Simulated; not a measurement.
# Charge state +1 of V_O in GaBO3 (R-3c), part 2 of 2

Aim: the structure, spin and electronic states of V_O in GaBO3 (R-3c) with charge +1. The model is a cell of 80 host atoms with 1 O taken out.

Plane-wave PAW DFT, PBEsol; relaxation and single points of a defect supercell at fixed charge in a uniform background.

So far: The starting structure; Geometry, PBEsol.

## 3. Levels and charges at this geometry

Level of this step: plane-wave PAW DFT, PBEsol; single point of a charged defect supercell on the structure relaxed with PBEsol.

Defect states can disperse in a cell of this size, so the energy is taken again at a 2×2×2 shifted mesh, on the relaxed structure. This run also reports how far each state near the gap is spread, and the spin density at the nuclei.

The sampling is now a 2×2×2 shifted mesh.

Input file qp1_M1.point/input.yaml:

```yaml
crystal:
  checkpoint: "../qp1_M1.relax.run"
  host: checkpoint
total_charge: 1
basis:
  ecutwfc: 420
  xc_grid: 2
hamiltonian:
  xc: pbesol
kpoints:
  mp_grid: { grid: [2, 2, 2], shift: [0.5, 0.5, 0.5] }
magnetization:
  spin_polarized: true
  initial_magnetization: 1
  spin_locking: { lock_magnetization: hard }
scf:
  occupations: { method: fermi_dirac, width: 0.01 }
  max_iter: 100
output:
  forces: true
  eigenvalues: true
  charged_corrections:
    epsilon: [3.9, 3.9, 3.48]
    static_epsilon: [10.39, 10.39, 11.08]
    defect_position: [0.625, 0.474462, 0.275538]
  eigenstates: { localisation: true }
  populations: true
  efg: {}
checkpoint:
  read: "../qp1_M1.relax.run"
  write: "../qp1_M1.point.run"
  compress: false
  write_wavefunctions: false
  write_every: 100000
```

Started as:

```bash
dft run input.yaml --threads 4 --pin off --max-ram 7536MiB --backend cpu --events-out ev --progress --plain --runs-dir out
```

Numbers of over 12 decimals in the logs are rounded to 6 here.

The log of the run:

```text
[...]
crystal.checkpoint: the structure is that of <dir>, a `relax` run, at its step 6: its result, under pbesol at a charge of 1 e; 79 atoms read, 0 with a starting moment; crystal.structure_sha256 for this input is
[...]
Crystal: 79 atoms, lattice volume = 688.139 Å³
Basis set: ecut = 420 eV, 13447 PW (Γ), exchange–correlation on 150×150×150 points (8 copies of the dense FFT grid, shifted against one another)
Bands: 348, of which v1, the nominal top of the filled ones, is band 269 counted from 1 (268 counted from 0)
Symmetry: 1 space group operations
[...]
k-points: 4 of 8 (time reversal used)
[...]
Stability of the state it starts from, as read at its close in the collinear treatment: not read negative (Ritz values of 1 − χ₀K, real part plus size of imaginary part, from 1.0 to 1.3, by its mixing steps under no symmetry); [...]
Starting moments: Σ|m| = 1 μB on 79 of 79 sites; this step starts from the density that it was given
[...]
iter 1 solved again at ethr=2.23e-6 eV; its pass at ethr=3.10e-3 eV (dr2=1.20e-2 eV) is discarded
[...]
SCF iter   8: F=-88752.840771 eV  HF=-88752.840771 eV  |F-HF|=7.90e-9  |Δ(HF+E_count)|=   1.87e-8  Δρ=1.00e-6 (↑9.40e-7 ↓1.00e-6)  dr2=1.62e-8  dr2_m=5.00e-10  M=1.000 μB ∫|m|=1.040 μB  ethr=1.29e-11  ⟨swp⟩=4.0  Hψ=7589  notcnv=0
SCF 1 converged in 8 iterations: F = -88752.840771 eV  dr2 = 1.62e-8
[...]
SCF converged after 8 iterations
[...]
Magnetization: 1.0000 μB (269.0000 up, 268.0000 down)
Absolute magnetization: 1.0391 μB (∫|ρ↑−ρ↓|, with the PAW one-centre terms)
[...]
Per-site moments (μB) at R_I (Å): [(5.243361920965864e-6, 0.815358), (2.83535916266214e-5, 0.810103), (0.000332825, 0.569489), [... 76 left out ...]
Free energy (F): -88752.840771 eV
[...]
Internal energy: -88752.840771 eV  (E = F + TS)
E sigma→0 (E₀):  -88752.840771 eV
Fermi energy:    10.021334 (↑ 10.744273, ↓ 8.932726) eV
[...]
--- Forces (eV/Å), atoms counted from 1 ---
  atom   1  Ga    -0.00016333     0.00057851     0.00026449
  atom   2  Ga     0.00469424    -0.00179506    -0.00355744
  [... 12 atoms left out ...]
  atom  15  O      0.00969340    -0.02040589    -0.00404861
  [... 9 atoms left out ...]
  atom  25  O     -0.14267862     0.07801639    -0.01890260
  [... 2 atoms left out ...]
  atom  28  O      0.01728405    -0.04878081    -0.03393406
  [... 12 atoms left out ...]
  atom  41  Ga    -0.05794216     0.02059627     0.04237281
  [... 3 atoms left out ...]
  atom  45  O      0.08070417    -0.02744760     0.00528269
  atom  46  O      0.01200624    -0.01822065     0.00329236
  [... 15 atoms left out ...]
  atom  62  B      0.15086617    -0.26239843     0.00127499
  [... 4 atoms left out ...]
  atom  67  O      0.03438298    -0.04018033     0.03471790
  [... 3 atoms left out ...]
  atom  71  Ga     0.01304015     0.06224621    -0.04310132
  [... 4 atoms left out ...]
  atom  76  O      0.00314177     0.16192493     0.01766428
  [... 3 atoms left out ...]
  max |Σ_I F_I| component: 1.36e-5 eV/Å
--- PAW observables at the nuclei: V_zz in 10²¹ V/m², potentials from the cell's mean, atoms counted from 1 ---
  [... 28 lines on atoms farther from the defect left out ...]
  atom  15  O  V_zz =    -8.889052   η = 0.2027   by run symmetry: allowed
            electrostatic potential = -623.540686 V   contact ρ = 2141.771391 e/Å³   contact ρ_s (e/Å³): all electrons +0.133350, valence +0.153654
  [... 18 lines on atoms farther from the defect left out ...]
  atom  25  O  V_zz =    -7.365974   η = 0.2743   by run symmetry: allowed
[...]
atom  28  O  V_zz =    -8.043514   η = 0.1376   by run symmetry: allowed
[...]
atom  41  Ga V_zz =    +4.723136   η = 0.3134   by run symmetry: allowed
[...]
atom  45  O  V_zz =    -9.608337   η = 0.1419   by run symmetry: allowed
[...]
atom  46  O  V_zz =    -8.887992   η = 0.2022   by run symmetry: allowed
[...]
atom  62  B  V_zz =    +2.577679   η = 0.8886   by run symmetry: allowed
[...]
atom  67  O  V_zz =    -8.044298   η = 0.1376   by run symmetry: allowed
[...]
atom  71  Ga V_zz =    +4.724761   η = 0.3139   by run symmetry: allowed
[...]
atom  76  O  V_zz =    -7.370111   η = 0.2727   by run symmetry: allowed
[...]
F Makov-Payne    = n/a  (the rows are of the electrons' constant alone; dft place-levels tells what screens the charge)
[...]
--- Band table (eV; the first three rows and the last of 8) ---
[...]
[... further k-points left out ...]
--- Löwdin populations: 79 sites ---
  site symbol       q [e]    m [muB]
     0     Ga     11.9589     0.0002
     1     Ga     11.9590     0.0006
  [... 12 atoms left out ...]
    14      O      6.4759     0.0148
  [... 9 atoms left out ...]
    24      O      6.4326     0.0470
  [... 2 atoms left out ...]
    27      O      6.4798     0.0140
  [... 12 atoms left out ...]
    40     Ga     12.0094     0.1112
  [... 3 atoms left out ...]
    44      O      6.4812     0.0124
    45      O      6.4759     0.0149
  [... 15 atoms left out ...]
    61      B      2.5439     0.4371
  [... 4 atoms left out ...]
    66      O      6.4799     0.0140
  [... 3 atoms left out ...]
    70     Ga     12.0091     0.1107
  [... 4 atoms left out ...]
    75      O      6.4327     0.0471
  [... 3 atoms left out ...]
  spilling = 0.004446 (of n_electrons = 537.000000)
```

The job ended after 3.4 min (4 threads of Intel Xeon Platinum 8259CL at 2.50GHz (Skylake/Cascade Lake), shared host; peak memory 5.1 GiB; 12 min of CPU time).

Under PBEsol at a 2×2×2 shifted mesh the largest force component on this structure is 0.26 eV/Å, so it isn't at rest in these settings.

States next to the filling edge at the first k-point, on the run's own zero (eigenstates.tsv). The participation number counts the atoms that a state is spread over, of 79; bands count from 0.

```
spin  band  energy (eV)  occupation  participation  largest share on  share
down   262        7.338        1.00           31.5               O35   0.07
down   263        7.355        1.00           30.2               O15   0.07
down   264        7.391        1.00           33.8               O18   0.05
down   265        7.396        1.00           31.0               O64   0.06
down   266        7.428        1.00           33.5               O75   0.07
down   267        7.439        1.00           35.2               O20   0.05
down   268       10.422        0.00           10.5               B62   0.25
down   269       11.976        0.00           54.1              Ga60   0.04
down   270       12.409        0.00           43.7               B62   0.06
down   271       12.669        0.00           21.2              Ga71   0.13
down   272       13.168        0.00           29.0               B62   0.10
  up   263        7.345        1.00           30.4               O15   0.07
  up   264        7.385        1.00           34.2               O18   0.05
  up   265        7.392        1.00           30.3               O37   0.06
  up   266        7.421        1.00           35.3               O57   0.06
  up   267        7.434        1.00           36.0               O20   0.05
  up   268        9.391        1.00            6.9               B62   0.34
  up   269       11.868        0.00           57.3               B62   0.05
  up   270       12.216        0.00           28.4              Ga71   0.11
  up   271       12.446        0.00           27.0               B62   0.11
  up   272       12.880        0.00           21.7               B62   0.11
  up   273       13.226        0.00           42.2               B62   0.08
```

Under PBEsol at the first k-point of a 2×2×2 shifted mesh, the highest filled state is spin up, spread over 7 of 79 atoms, and the lowest empty one, 1.03 eV above it, is spin down, spread over 11 of 79 atoms.

Löwdin populations of the atoms near the centre, and their excess over far atoms of the same element, which can also hold differences between inequivalent host sites (the log counts sites from 0):

| atom | distance from the centre (Å) | electrons | excess |
| --- | --- | --- | --- |
| B62 | 1.51 | 2.544 | 0.136 |
| Ga41 | 2.14 | 12.009 | 0.050 |
| Ga71 | 2.14 | 12.009 | 0.050 |
| O76 | 2.38 | 6.433 | -0.048 |
| O25 | 2.38 | 6.433 | -0.048 |
| O67 | 2.65 | 6.480 | -0.001 |
| O28 | 2.65 | 6.480 | -0.001 |
| O46 | 2.73 | 6.476 | -0.005 |

The largest moments in the atoms' spheres: B62 0.07, O76 0.04, O25 0.04, Ga41 0.01, Ga71 0.01, O28 0.01 μB.

Contact couplings A = (2/3) μ0 ge μB gN μN ρs / (2S h), for each element's most abundant magnetic isotope:

```csv
atom,isotope,distance from the centre (Å),contact spin density (e/Å³),A (MHz)
Ga41,69Ga,2.14,2.15,342.4
Ga71,69Ga,2.14,2.13,339.9
B62,11B,1.51,1.09,230.9
Ga42,69Ga,4.14,0.682,108.7
Ga70,69Ga,4.14,0.681,108.6
O25,17O,2.38,0.468,-42.0
O76,17O,2.38,0.468,-42.0
Ga12,69Ga,4.31,0.160,25.5
Ga11,69Ga,4.32,0.160,25.5
Ga51,69Ga,4.79,0.111,17.7
```

From the caveats of place-levels on the PBEsol run of this state at a 2×2×2 shifted mesh, each cut to its opening words:

- charge +1 (1 μB): the far atoms show a dipole or second moment of the defect's charge, for which the correction takes or leaves out 0.081 eV: further moments aren't read, and [...]
- charge +1 (1 μB): its displacements don't fall off away from the defect: farther atoms stand 0.028 Å off the host's places

## 4. Outcome

```yaml
charge: +1
total_moment: 1.00 μB, locked in the input
energy_gained_in_the_first_finished_relaxation_of_this_state_as_set_up: 3.35 eV, from the randomly displaced start
largest_displacement_from_the_ideal_sites: 0.15 Å
atoms_nearest_to_the_centre: B 1.51, Ga 2.14, Ga 2.14, O 2.38, O 2.38, O 2.65, O 2.65 Å
highest_filled_state_at_the_first_k_point: spin up, spread over 7 of 79 atoms
lowest_empty_state_at_the_first_k_point: 1.03 eV above it, spin down, spread over 11 of 79 atoms
```

What this shows: At charge +1 the cell relaxes by 3.35 eV from its start (a figure that depends in part on that start) in its first finished relaxation; after the last one (PBEsol) atoms stand up to 0.15 Å from the ideal sites; at the first k-point the highest filled state is spread over 7 of 79 atoms and the lowest empty one lies 1.03 eV above it. place-levels (PBEsol) holds charge +1 at 1 μB, and puts (+2/+1) at 3.00 eV (no change of the lowest state) and (+1/0) at 1.94 eV (no change of the lowest state) above the valence top, with a gap of 4.17 eV. The energy fell by 3.345 eV from the randomly displaced start; against the sites as typed, Ga71 ends farthest off, by 0.15 Å, once the mean shift is taken out. Against a neutral run at the same places, place-levels reads the difference in charge as narrow (1.32 Å where it is widest against the cell, wide from 1.32 Å); the carrier so read can be that of either run. What this leaves open: PBEsol makes the gap too small and tends to spread out bound carriers; force components of up to 0.26 eV/Å remain in a run at the final settings.

[Logs are printed without paths, hosts, clocks, repeated set-up lines and the standing remarks that a program may print on its own settings, such as how far it seeks lower states.]

[Hosts, paths, dates, database ids (printed as entryN), source tags and the programs' standing remarks are cut or masked in the printed files.]

[A defect's name tells the site on which it was built; relaxed atoms can leave that site.]

[For some hosts the program warned that the k-mesh of the response run may be too coarse for force constants and the static dielectric constant; such warnings are not shown here.]
